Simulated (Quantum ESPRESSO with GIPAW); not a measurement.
# 15N shielding of BN under strain

GIPAW runs (PBEsol, plane-wave PAW from pslibrary 1.0.0 recipes, cutoffs 55 and 340 Ry, one 9×9×9 mesh for all shielding runs; Quantum ESPRESSO with GIPAW, a patched development version; no spin-orbit coupling, no macroscopic shape term) on BN, space group R3m before straining. The cell below is strained equally along all axes, and the atoms were let relax in pw.x at each strain but kept their fractional coordinates.

```xyz
2
Lattice="1.2511 0.7223 3.3729 -1.2511 0.7223 3.3729 0.0000 -1.4447 3.3729" Properties=species:S:1:pos:R:3 pbc="T T T"
N     0.0000    0.0000    6.7517
B     0.0000    0.0000    0.0033
```

The cell is a computed entry of the Materials Project; it need not be the form that is stable at ambient conditions.

The bonds are those of N (atom 1; bound to B3). One row is withheld.

| strain (%) | mean bond (Å) | σ_iso N (ppm) | σ_iso B (ppm) | span N (ppm) |
| --- | --- | --- | --- | --- |
| -2 | 1.4158 | 111.91 | 59.94 | 231.9 |
| -1.5 | 1.4230 | 110.39 | 59.64 | 230.3 |
| -1 | 1.4302 | 108.83 | 59.33 | 228.6 |
| 0 | 1.4447 | 105.55 | 58.68 | 225.3 |
| +0.5 | 1.4519 | ? | ? | ? |
| +1 | 1.4591 | 102.07 | 57.98 | 221.9 |
| +2 | 1.4736 | 98.37 | 57.24 | 218.6 |

**Task.** Fit σ_iso of N against strain, judge whether a straight line is enough, and predict the withheld row at +0.5 %.

1. With n = 6: Σx = -1.500, Σy = 637.12, Σx² = 12.2500, Σxy = -199.425.

2. Slope b = (nΣxy − ΣxΣy)/(nΣx² − (Σx)²) = -3.38 ppm per %, intercept a = (Σy − bΣx)/n = 105.34 ppm.

3. Residuals (run less line), in the order of the table: -0.19, -0.02, +0.11, +0.21, +0.11, -0.21 ppm. They bend in one sense; the largest is 1.6 % of the range of σ, so a line serves for most purposes and a parabola takes up the rest: σ = 105.55 − 3.383 x − 0.103 x², with residuals of 0.01 ppm or less.

4. At +0.5 % (inside the fitted range) the line gives 103.65 ppm and the parabola 103.83 ppm.

5. The run gives:

| strain (%) | mean bond (Å) | σ_iso N (ppm) | σ_iso B (ppm) | span N (ppm) |
| --- | --- | --- | --- | --- |
| +0.5 | 1.4519 | 103.84 | 58.34 | 223.6 |

Prediction less run: the line misses by -0.19 ppm, the parabola by -0.01 ppm. By the parabola, a strain of +1 % changes σ of N by -3.49 ppm and one of −1 % by +3.28 ppm; the mean slope is -3.38 ppm per %, or 2.3 ppm for 0.01 Å of mean bond length. The shift moves the opposite way, scaled by the slope of a reference line. Over the table σ of B goes from 59.94 to 57.24 ppm. Zero strain is the database's lattice with relaxed atoms, not this functional's rest cell, and neither cutoff nor mesh was tested for the slopes. The omitted shape term, common to all sites, changes with strain too. This build of gipaw.x prints that it is not audited and that its numbers are no references by themselves.

Wall times in the study that this comes from, which may hold more runs than are used here (PBEsol, BN, 2 atoms, k-mesh 9×9×9, cutoff 55 Ry), all on 4 MPI ranks of Arm Neoverse V2, shared host:

| program | run | runs | wall time |
| --- | --- | --- | --- |
| Quantum ESPRESSO's pw.x | SCF | 7 | 5.1 to 6.4 s each |
| Quantum ESPRESSO's gipaw.x | NMR shieldings | 7 | 47 to 49 s each |

Each time is that of one step. Some steps read the files of earlier runs, which need not all be listed here.

[Banner, clock, file and message-heading lines were taken out of the pw.x and gipaw.x logs.]

[Logs are printed without paths, hosts, clocks, repeated set-up lines and the standing remarks that a program may print on its own settings, such as how far it seeks lower states.]

[Hosts, paths, dates, database ids (printed as entryN), source tags and the programs' standing remarks are cut or masked in the printed files.]

[This study's Quantum ESPRESSO runs used a patched development version (8.0dev).]
